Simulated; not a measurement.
# Mg2NCl (R-3m): the host for defect calculations

Aim: the runs on the perfect crystal Mg2NCl (R-3m) that a defect calculation needs first.

Method: plane-wave PAW DFT, PBEsol; relaxation of the defect-free supercell from its symmetric sites, in the first sound run; inputs show where later runs differ.

## Step 1: The structure

The cell holds 72 atoms: 36 Mg, 18 N and 18 Cl. Cell: a = 9.861 Å, b = 9.861 Å, c = 12.456 Å, α = 74.7°, β = 74.7°, γ = 60.0°.

As a file:

```xyz
72
Lattice="-4.9305 8.5399 0.0000 -9.8610 0.0000 0.0000 -3.2870 1.8977 11.8639" Properties=species:S:1:pos:R:3 pbc="T T T"
Mg   -4.9305    2.8466    3.9720
Mg   -1.6435    0.9489    1.9599
N    -3.2870    1.8977    2.9660
Cl    0.0000    0.0000    0.0000
Mg   -6.5740    3.7955    9.9040
Mg   -3.2870    1.8977    7.8919
N    -4.9305    2.8466    8.8979
Cl   -1.6435    0.9489    5.9320
Mg   -8.2175    2.8466    3.9720
Mg   -4.9305    0.9489    1.9599
N    -6.5740    1.8977    2.9660
Cl   -3.2870    0.0000    0.0000
Mg   -9.8610    3.7955    9.9040
Mg   -6.5740    1.8977    7.8919
N    -8.2175    2.8466    8.8979
Cl   -4.9305    0.9489    5.9320
Mg  -11.5045    2.8466    3.9720
Mg   -8.2175    0.9489    1.9599
N    -9.8610    1.8977    2.9660
Cl   -6.5740    0.0000    0.0000
Mg  -13.1480    3.7955    9.9040
Mg   -9.8610    1.8977    7.8919
N   -11.5045    2.8466    8.8979
Cl   -8.2175    0.9489    5.9320
Mg   -6.5740    5.6932    3.9720
Mg   -3.2870    3.7955    1.9599
N    -4.9305    4.7444    2.9660
Cl   -1.6435    2.8466    0.0000
Mg   -8.2175    6.6421    9.9040
Mg   -4.9305    4.7444    7.8919
N    -6.5740    5.6932    8.8979
Cl   -3.2870    3.7955    5.9320
Mg   -9.8610    5.6932    3.9720
Mg   -6.5740    3.7955    1.9599
N    -8.2175    4.7444    2.9660
Cl   -4.9305    2.8466    0.0000
Mg  -11.5045    6.6421    9.9040
Mg   -8.2175    4.7444    7.8919
N    -9.8610    5.6932    8.8979
Cl   -6.5740    3.7955    5.9320
Mg  -13.1480    5.6932    3.9720
Mg   -9.8610    3.7955    1.9599
N   -11.5045    4.7444    2.9660
Cl   -8.2175    2.8466    0.0000
Mg  -14.7915    6.6421    9.9040
Mg  -11.5045    4.7444    7.8919
N   -13.1480    5.6932    8.8979
Cl   -9.8610    3.7955    5.9320
Mg   -8.2175    8.5399    3.9720
Mg   -4.9305    6.6421    1.9599
N    -6.5740    7.5910    2.9660
Cl   -3.2870    5.6932    0.0000
Mg   -9.8610    9.4887    9.9040
Mg   -6.5740    7.5910    7.8919
N    -8.2175    8.5399    8.8979
Cl   -4.9305    6.6421    5.9320
Mg  -11.5045    8.5399    3.9720
Mg   -8.2175    6.6421    1.9599
N    -9.8610    7.5910    2.9660
Cl   -6.5740    5.6932    0.0000
Mg  -13.1480    9.4887    9.9040
Mg   -9.8610    7.5910    7.8919
N   -11.5045    8.5399    8.8979
Cl   -8.2175    6.6421    5.9320
Mg  -14.7915    8.5399    3.9720
Mg  -11.5045    6.6421    1.9599
N   -13.1480    7.5910    2.9660
Cl   -9.8610    5.6932    0.0000
Mg  -16.4350    9.4887    9.9040
Mg  -13.1480    7.5910    7.8919
N   -14.7915    8.5399    8.8979
Cl  -11.5045    6.6421    5.9320
```

## Step 2: Defect free supercell relaxed from its symmetric sites

This cell, the one that will hold the defects, is built from the relaxed host. Its coarser k-points can move the atoms a little, so it is relaxed from the symmetric sites, as the reference for the test of stability.

pristine.symmetric/input.yaml

```yaml
crystal:
  lattice:
    - [-4.9304930947, 8.5398645463, 0.0]
    - [-9.8609861894, 0.0, 0.0]
    - [-3.2869953965, 1.897747677, 11.8639023975]
  atoms:
    - { symbol: Mg, position: [0.2589334755, 0.2589334755, 0.33479936] }
    - { symbol: Mg, position: [0.0743998578, 0.0743998578, 0.16520064] }
    - { symbol: "N", position: [0.1666666667, 0.1666666667, 0.25] }
    - { symbol: Cl, position: [0.0, 0.0, 0.0] }
    - { symbol: Mg, position: [0.2589334755, 0.2589334755, 0.83479936] }
    - { symbol: Mg, position: [0.0743998578, 0.0743998578, 0.66520064] }
    - { symbol: "N", position: [0.1666666667, 0.1666666667, 0.75] }
    - { symbol: Cl, position: [0.0, 0.0, 0.5] }
    - { symbol: Mg, position: [0.2589334755, 0.5922668089, 0.33479936] }
    - { symbol: Mg, position: [0.0743998578, 0.4077331911, 0.16520064] }
    - { symbol: "N", position: [0.1666666667, 0.5, 0.25] }
    - { symbol: Cl, position: [0.0, 0.3333333333, 0.0] }
    - { symbol: Mg, position: [0.2589334755, 0.5922668089, 0.83479936] }
    - { symbol: Mg, position: [0.0743998578, 0.4077331911, 0.66520064] }
    - { symbol: "N", position: [0.1666666667, 0.5, 0.75] }
    - { symbol: Cl, position: [0.0, 0.3333333333, 0.5] }
    - { symbol: Mg, position: [0.2589334755, 0.9256001422, 0.33479936] }
    - { symbol: Mg, position: [0.0743998578, 0.7410665245, 0.16520064] }
    - { symbol: "N", position: [0.1666666667, 0.8333333333, 0.25] }
    - { symbol: Cl, position: [0.0, 0.6666666667, 0.0] }
    - { symbol: Mg, position: [0.2589334755, 0.9256001422, 0.83479936] }
    - { symbol: Mg, position: [0.0743998578, 0.7410665245, 0.66520064] }
    - { symbol: "N", position: [0.1666666667, 0.8333333333, 0.75] }
    - { symbol: Cl, position: [0.0, 0.6666666667, 0.5] }
    - { symbol: Mg, position: [0.5922668089, 0.2589334755, 0.33479936] }
    - { symbol: Mg, position: [0.4077331911, 0.0743998578, 0.16520064] }
    - { symbol: "N", position: [0.5, 0.1666666667, 0.25] }
    - { symbol: Cl, position: [0.3333333333, 0.0, 0.0] }
    - { symbol: Mg, position: [0.5922668089, 0.2589334755, 0.83479936] }
    - { symbol: Mg, position: [0.4077331911, 0.0743998578, 0.66520064] }
    - { symbol: "N", position: [0.5, 0.1666666667, 0.75] }
    - { symbol: Cl, position: [0.3333333333, 0.0, 0.5] }
    - { symbol: Mg, position: [0.5922668089, 0.5922668089, 0.33479936] }
    - { symbol: Mg, position: [0.4077331911, 0.4077331911, 0.16520064] }
    - { symbol: "N", position: [0.5, 0.5, 0.25] }
    - { symbol: Cl, position: [0.3333333333, 0.3333333333, 0.0] }
    - { symbol: Mg, position: [0.5922668089, 0.5922668089, 0.83479936] }
    - { symbol: Mg, position: [0.4077331911, 0.4077331911, 0.66520064] }
    - { symbol: "N", position: [0.5, 0.5, 0.75] }
    - { symbol: Cl, position: [0.3333333333, 0.3333333333, 0.5] }
    - { symbol: Mg, position: [0.5922668089, 0.9256001422, 0.33479936] }
    - { symbol: Mg, position: [0.4077331911, 0.7410665245, 0.16520064] }
    - { symbol: "N", position: [0.5, 0.8333333333, 0.25] }
    - { symbol: Cl, position: [0.3333333333, 0.6666666667, 0.0] }
    - { symbol: Mg, position: [0.5922668089, 0.9256001422, 0.83479936] }
    - { symbol: Mg, position: [0.4077331911, 0.7410665245, 0.66520064] }
    - { symbol: "N", position: [0.5, 0.8333333333, 0.75] }
    - { symbol: Cl, position: [0.3333333333, 0.6666666667, 0.5] }
    - { symbol: Mg, position: [0.9256001422, 0.2589334755, 0.33479936] }
    - { symbol: Mg, position: [0.7410665245, 0.0743998578, 0.16520064] }
    - { symbol: "N", position: [0.8333333333, 0.1666666667, 0.25] }
    - { symbol: Cl, position: [0.6666666667, 0.0, 0.0] }
    - { symbol: Mg, position: [0.9256001422, 0.2589334755, 0.83479936] }
    - { symbol: Mg, position: [0.7410665245, 0.0743998578, 0.66520064] }
    - { symbol: "N", position: [0.8333333333, 0.1666666667, 0.75] }
    - { symbol: Cl, position: [0.6666666667, 0.0, 0.5] }
    - { symbol: Mg, position: [0.9256001422, 0.5922668089, 0.33479936] }
    - { symbol: Mg, position: [0.7410665245, 0.4077331911, 0.16520064] }
    - { symbol: "N", position: [0.8333333333, 0.5, 0.25] }
    - { symbol: Cl, position: [0.6666666667, 0.3333333333, 0.0] }
    - { symbol: Mg, position: [0.9256001422, 0.5922668089, 0.83479936] }
    - { symbol: Mg, position: [0.7410665245, 0.4077331911, 0.66520064] }
    - { symbol: "N", position: [0.8333333333, 0.5, 0.75] }
    - { symbol: Cl, position: [0.6666666667, 0.3333333333, 0.5] }
    - { symbol: Mg, position: [0.9256001422, 0.9256001422, 0.33479936] }
    - { symbol: Mg, position: [0.7410665245, 0.7410665245, 0.16520064] }
    - { symbol: "N", position: [0.8333333333, 0.8333333333, 0.25] }
    - { symbol: Cl, position: [0.6666666667, 0.6666666667, 0.0] }
    - { symbol: Mg, position: [0.9256001422, 0.9256001422, 0.83479936] }
    - { symbol: Mg, position: [0.7410665245, 0.7410665245, 0.66520064] }
    - { symbol: "N", position: [0.8333333333, 0.8333333333, 0.75] }
    - { symbol: Cl, position: [0.6666666667, 0.6666666667, 0.5] }
basis:
  ecutwfc: 420
  xc_grid: 2
hamiltonian:
  xc: pbesol
kpoints:
  mp_grid: { grid: [1, 1, 1], shift: [0.25, 0.25, 0.25] }
scf:
  occupations: { method: fermi_dirac, width: 0.01 }
  max_iter: 80
output:
  forces: true
relax:
  f_tol: 0.01
  max_steps: 60
  escape_saddle: false
checkpoint:
  write: "../pristine.symmetric.run"
  compress: false
  write_wavefunctions: false
  write_every: 100000
```

Started as:

```sh
dft run input.yaml --threads 4 --pin off --max-ram 14131MiB --backend cpu --events-out ev --progress --plain --runs-dir out
```

Numbers of over 12 decimals in the logs are rounded to 6 here.

Log:

```text
[... repeated set-up lines and file paths are left out, and long positions are rounded to six places ...]
Engine: dft, aarch64-unknown-linux-gnu
Pseudopotentials: kind: paw
Pseudopotential: Mg, paw, valence charge 10, recommended cutoff 420 eV (normal), Mg.paw
Pseudopotential: N, paw, valence charge 5, recommended cutoff 420 eV (normal), N.paw
Pseudopotential: Cl, paw, valence charge 7, recommended cutoff 420 eV (normal), Cl.paw
Functional definition: PBEsol
  exchange = pbesol_x
  correlation = pbesol_c
Crystal: 72 atoms, lattice volume = 999.077 Å³
Basis set: ecut = 420 eV, 19563 PW (Γ), exchange–correlation on 144×144×180 points (8 copies of the dense FFT grid, shifted against one another)
Bands: 360, of which v1, the nominal top of the filled ones, is band 288 counted from 1 (287 counted from 0)
Symmetry: 72 space group operations
Space group: R-3m (ITA 166), of the structure as read, at distance tolerance 1.0e-4 Å
k-points: 1
Non-local potential: Mg, projectors of the file, l = 0: 3, l = 1: 2, l = 2: 1
Non-local potential: N, projectors of the file, l = 0: 2, l = 1: 2, l = 2: 1
Non-local potential: Cl, projectors of the file, l = 0: 2, l = 1: 2, l = 2: 2
PAW form: soft (Blöchl's): semilocal exchange-correlation on the pseudo side does not see the compensation charge
PAW frozen core: Mg, regenerated for the run's functional, and the local potential with it (the file was generated under x = pbe(κ = 0.804, μ = 0.219515), c = pbe(β = 0.066725))
PAW frozen core: N, regenerated for the run's functional, and the local potential with it (the file was generated under x = pbe(κ = 0.804, μ = 0.219515), c = pbe(β = 0.066725))
PAW frozen core: Cl, regenerated for the run's functional, and the local potential with it (the file was generated under x = pbe(κ = 0.804, μ = 0.219515), c = pbe(β = 0.066725))
PAW one-centre angular grid: Mg, 110 points (default); XC on 64 Gauss nodes
PAW one-centre angular grid: N, 110 points (default); XC on 64 Gauss nodes
PAW one-centre angular grid: Cl, 110 points (default); XC on 64 Gauss nodes
Initial density: superposition of atomic densities (neutral atoms: chi_scale 0, normalization atom), corrected by the library's trained network
Initial wavefunctions: pseudopotential atomic-orbital guess
Functional: x = pbesol(κ = 0.804, μ = 0.123457), c = pbesol(β = 0.046)
SCF iter   1: F=—  HF=-94827.675959 eV  |F-HF|=—  |Δ(HF+E_count)|=         —  Δρ=6.02e-3  dr2=3.61e-1  ethr=1.77e-3  ⟨swp⟩=6.0  Hψ=1543  notcnv=0  defer=8
preconditioner: auto → Resta (q_TF=auto, 2.489 Å⁻¹)  ε∞=3.9  [insulator: Δε(μ)=2.898 eV  Ē_g=11.771 eV  σ=0.010 eV  W_gap=1.00  n_scr=254 (ndim 8)  ℏωp=19.9 eV  f_vac=0.000  D(μ)=0.00/eV (n_scr^D=0)  ε∞_Penn≈3.9]
SCF iter   2: F=—  HF=-94827.568908 eV  |F-HF|=—  |Δ(HF+E_count)|=   1.07e-1  Δρ=1.68e-3  dr2=4.46e-2  ethr=6.27e-5  ⟨swp⟩=2.0  Hψ=544  notcnv=0  defer=67
SCF iter   3: F=—  HF=-94827.557144 eV  |F-HF|=—  |Δ(HF+E_count)|=   1.18e-2  Δρ=8.28e-4  dr2=1.08e-2  ethr=7.75e-6  ⟨swp⟩=2.0  Hψ=406  notcnv=0  defer=67
SCF iter   4: F=—  HF=-94827.554044 eV  |F-HF|=—  |Δ(HF+E_count)|=   3.10e-3  Δρ=2.33e-4  dr2=1.18e-3  ethr=1.87e-6  ⟨swp⟩=2.0  Hψ=424  notcnv=0  defer=67
SCF iter   5: F=—  HF=-94827.552959 eV  |F-HF|=—  |Δ(HF+E_count)|=   1.08e-3  Δρ=5.49e-5  dr2=3.05e-5  ethr=2.04e-7  ⟨swp⟩=2.0  Hψ=435  notcnv=0  defer=67
SCF iter   6: F=-94827.552958 eV  HF=-94827.552958 eV  |F-HF|=4.60e-7  |Δ(HF+E_count)|=   1.24e-6  Δρ=1.25e-5  dr2=1.40e-6  ethr=4.34e-10  ⟨swp⟩=2.0  Hψ=1197  notcnv=0
SCF 1 converged in 6 iterations: F = -94827.552958 eV  dr2 = 1.40e-6
  greatest PAW one-centre occupation: 1.000 electrons in one spin orbital (limit 2), on the Mg atom at site 69 (counted from 0), in its partial waves of l = 0
relax step   1: F+E_penalty+E_count = -94827.55295755 eV  Δ(F+E_penalty+E_count) = +0.000e0 eV  max|allowed force component| = 1.796e-2 eV/Å  Δτ_max = 0.0000 Å  (6 SCF iters, dr2 threshold 2.50e-6 eV, accepted)
[...]
relax step   2: F+E_penalty+E_count = -94827.55386334 eV  Δ(F+E_penalty+E_count) = -9.058e-4 eV  max|allowed force component| = 1.178e-2 eV/Å  Δτ_max = 0.0014 Å  (5 SCF iters, accepted)
[...]
relax step   3: F+E_penalty+E_count = -94827.55435255 eV  Δ(F+E_penalty+E_count) = -4.892e-4 eV  max|allowed force component| = 1.668e-3 eV/Å  Δτ_max = 0.0018 Å  (5 SCF iters, accepted)
SCF converged after 5 iterations
Free energy (F): -94827.554353 eV
Harris-Foulkes:  -94827.554353 eV  (|F-HF|=9.02e-10)
Internal energy: -94827.554353 eV  (E = F + TS)
E sigma→0 (E₀):  -94827.554353 eV
Fermi energy:    9.038507 eV
--- Per-component energies (eV) ---
  E_band       = -11427.238047
  E_kinetic    = 8043.116717
  E_local      = -63487.061491  (includes V_loc(G=0)·N_el)
  E_nonlocal   = 4784.636168
  E_hartree    = 22711.235937
  E_xc         = -4064.284030
  E_vxc        = -4963.516890  (∫ρ·V_xc dr)
  E_paw        = -23862.642405  (= ΣΔE_a)
  E_vpaw       = -1226.888557  (= ΣTr[D̂ρ^β])
  E_aug_tail   = 0.003397  (compensation charges beyond the density's cutoff)
  E_ewald      = -38956.595245
  E_core_change = 4.036598  (= ΣΔE_core)
  E_smearing   = -0.000000  (= −TS)
  E_closure    = -0.000000  (closes the sum)
  Σ components = -94827.554353   (vs F -94827.554353, Δ=0.00e0)
--- Forces (eV/Å), atoms counted from 1 ---
  atom   1  Mg    -0.00116816     0.00067444     0.00166850
  atom   2  Mg     0.00116816    -0.00067444    -0.00166850
  atom   3  N      0.00000000     0.00000000     0.00000000
  atom   4  Cl    -0.00000000    -0.00000000     0.00000000
  atom   5  Mg    -0.00116816     0.00067444     0.00166850
  atom   6  Mg     0.00116816    -0.00067444    -0.00166850
  atom   7  N     -0.00000000    -0.00000000     0.00000000
  atom   8  Cl    -0.00000000    -0.00000000     0.00000000
  atom   9  Mg    -0.00116816     0.00067444     0.00166850
  atom  10  Mg     0.00116816    -0.00067444    -0.00166850
  atom  11  N      0.00000000     0.00000000    -0.00000000
  atom  12  Cl     0.00000000    -0.00000000    -0.00000000
  atom  13  Mg    -0.00116816     0.00067444     0.00166850
  atom  14  Mg     0.00116816    -0.00067444    -0.00166850
  atom  15  N     -0.00000000     0.00000000    -0.00000000
  atom  16  Cl     0.00000000    -0.00000000     0.00000000
  atom  17  Mg    -0.00116816     0.00067444     0.00166850
  atom  18  Mg     0.00116816    -0.00067444    -0.00166850
  atom  19  N      0.00000000     0.00000000    -0.00000000
  atom  20  Cl    -0.00000000     0.00000000     0.00000000
  atom  21  Mg    -0.00116816     0.00067444     0.00166850
  atom  22  Mg     0.00116816    -0.00067444    -0.00166850
  atom  23  N      0.00000000     0.00000000    -0.00000000
  atom  24  Cl    -0.00000000     0.00000000     0.00000000
[...]
atom  65  Mg    -0.00116816     0.00067444     0.00166850
  atom  66  Mg     0.00116816    -0.00067444    -0.00166850
  atom  67  N     -0.00000000    -0.00000000    -0.00000000
  atom  68  Cl     0.00000000     0.00000000     0.00000000
  atom  69  Mg    -0.00116816     0.00067444     0.00166850
  atom  70  Mg     0.00116816    -0.00067444    -0.00166850
  atom  71  N      0.00000000     0.00000000     0.00000000
  atom  72  Cl    -0.00000000     0.00000000     0.00000000
  max |Σ_I F_I| component: 6.72e-18 eV/Å
--- Relaxed structure (3 steps of the walk, 3 accepted, 0 SCFs on fresh bases) ---
  F+E_penalty+E_count = -94827.55435255 eV   max|allowed force component| = 1.668e-3 eV/Å
  atoms:
    - { symbol: Mg, position: [0.259121, 0.259121, 0.334718] }
    - { symbol: Mg, position: [0.074212, 0.074212, 0.165282] }
    - { symbol: N, position: [0.166667, 0.166667, 0.250000] }
    - { symbol: Cl, position: [0, 0, 0] }
    - { symbol: Mg, position: [0.259121, 0.259121, 0.834718] }
    - { symbol: Mg, position: [0.074212, 0.074212, 0.665282] }
    - { symbol: N, position: [0.166667, 0.166667, 0.75] }
    - { symbol: Cl, position: [0.0, 0.0, 0.500000] }
    - { symbol: Mg, position: [0.259121, 0.592454, 0.334718] }
    - { symbol: Mg, position: [0.074212, 0.407546, 0.165282] }
    - { symbol: N, position: [0.166667, 0.5, 0.25] }
    - { symbol: Cl, position: [0, 0.333333, 0] }
    - { symbol: Mg, position: [0.259121, 0.592454, 0.834718] }
    - { symbol: Mg, position: [0.074212, 0.407546, 0.665282] }
    - { symbol: N, position: [0.166667, 0.500000, 0.75] }
    - { symbol: Cl, position: [-1.3877787807814457e-17, 0.333333, 0.500000] }
    - { symbol: Mg, position: [0.259121, 0.925788, 0.334718] }
    - { symbol: Mg, position: [0.074212, 0.740879, 0.165282] }
    - { symbol: N, position: [0.166667, 0.833333, 0.250000] }
    - { symbol: Cl, position: [0, 0.666667, 0] }
    - { symbol: Mg, position: [0.259121, 0.925788, 0.834718] }
    - { symbol: Mg, position: [0.074212, 0.740879, 0.665282] }
    - { symbol: N, position: [0.166667, 0.833333, 0.75] }
    - { symbol: Cl, position: [-1.3877787807814457e-17, 0.666667, 0.5] }
    - { symbol: Mg, position: [0.592454, 0.259121, 0.334718] }
    - { symbol: Mg, position: [0.407546, 0.074212, 0.165282] }
    - { symbol: N, position: [0.5, 0.166667, 0.250000] }
    - { symbol: Cl, position: [0.333333, 3.020833422619259e-17, 0] }
    - { symbol: Mg, position: [0.592454, 0.259121, 0.834718] }
    - { symbol: Mg, position: [0.407546, 0.074212, 0.665282] }
    - { symbol: N, position: [0.500000, 0.166667, 0.75] }
    - { symbol: Cl, position: [0.333333, 5.551115123125783e-17, 0.500000] }
    - { symbol: Mg, position: [0.592454, 0.592454, 0.334718] }
    - { symbol: Mg, position: [0.407546, 0.407546, 0.165282] }
    - { symbol: N, position: [0.5, 0.5, 0.250000] }
    - { symbol: Cl, position: [0.333333, 0.333333, 0] }
    - { symbol: Mg, position: [0.592454, 0.592454, 0.834718] }
    - { symbol: Mg, position: [0.407546, 0.407546, 0.665282] }
    - { symbol: N, position: [0.5, 0.500000, 0.75] }
    - { symbol: Cl, position: [0.333333, 0.333333, 0.500000] }
    - { symbol: Mg, position: [0.592454, 0.925788, 0.334718] }
    - { symbol: Mg, position: [0.407546, 0.740879, 0.165282] }
    - { symbol: N, position: [0.500000, 0.833333, 0.25] }
    - { symbol: Cl, position: [0.333333, 0.666667, 0] }
    - { symbol: Mg, position: [0.592454, 0.925788, 0.834718] }
    - { symbol: Mg, position: [0.407546, 0.740879, 0.665282] }
    - { symbol: N, position: [0.500000, 0.833333, 0.75] }
    - { symbol: Cl, position: [0.333333, 0.666667, 0.500000] }
[...]
- { symbol: N, position: [0.833333, 0.166667, 0.250000] }
    - { symbol: Cl, position: [0.666667, 6.04151629703228e-17, 0] }
[...]
- { symbol: N, position: [0.833333, 0.166667, 0.75] }
    - { symbol: Cl, position: [0.666667, 1.249000902703301e-16, 0.500000] }
    - { symbol: Mg, position: [0.925788, 0.592454, 0.334718] }
    - { symbol: Mg, position: [0.740879, 0.407546, 0.165282] }
    - { symbol: N, position: [0.833333, 0.5, 0.250000] }
    - { symbol: Cl, position: [0.666667, 0.333333, 0] }
    - { symbol: Mg, position: [0.925788, 0.592454, 0.834718] }
    - { symbol: Mg, position: [0.740879, 0.407546, 0.665282] }
    - { symbol: N, position: [0.833333, 0.500000, 0.75] }
    - { symbol: Cl, position: [0.666667, 0.333333, 0.500000] }
    - { symbol: Mg, position: [0.925788, 0.925788, 0.334718] }
    - { symbol: Mg, position: [0.740879, 0.740879, 0.165282] }
    - { symbol: N, position: [0.833333, 0.833333, 0.250000] }
    - { symbol: Cl, position: [0.666667, 0.666667, 0] }
    - { symbol: Mg, position: [0.925788, 0.925788, 0.834718] }
    - { symbol: Mg, position: [0.740879, 0.740879, 0.665282] }
    - { symbol: N, position: [0.833333, 0.833333, 0.75] }
    - { symbol: Cl, position: [0.666667, 0.666667, 0.500000] }
```

Run time: 20 s. Hardware: 4 threads of Arm Neoverse V1, shared host; peak memory 1.9 GiB.

No atom moved by 0.005 Å in the relaxation.

(Part 1 of 2 ends here.)

[Logs are printed without paths, hosts, clocks, repeated set-up lines and the standing remarks that a program may print on its own settings, such as how far it seeks lower states.]

[Hosts, paths, dates, database ids (printed as entryN), source tags and the programs' standing remarks are cut or masked in the printed files.]

[Runs of the host that timed out are not shown.]

[For some hosts the program warned that the k-mesh of the response run may be too coarse for force constants and the static dielectric constant; such warnings are not always shown.]

[The program warned that the k-mesh of a response run behind this text may be too coarse: force constants, and the static dielectric constant and all else formed from them, are not shown converged.]
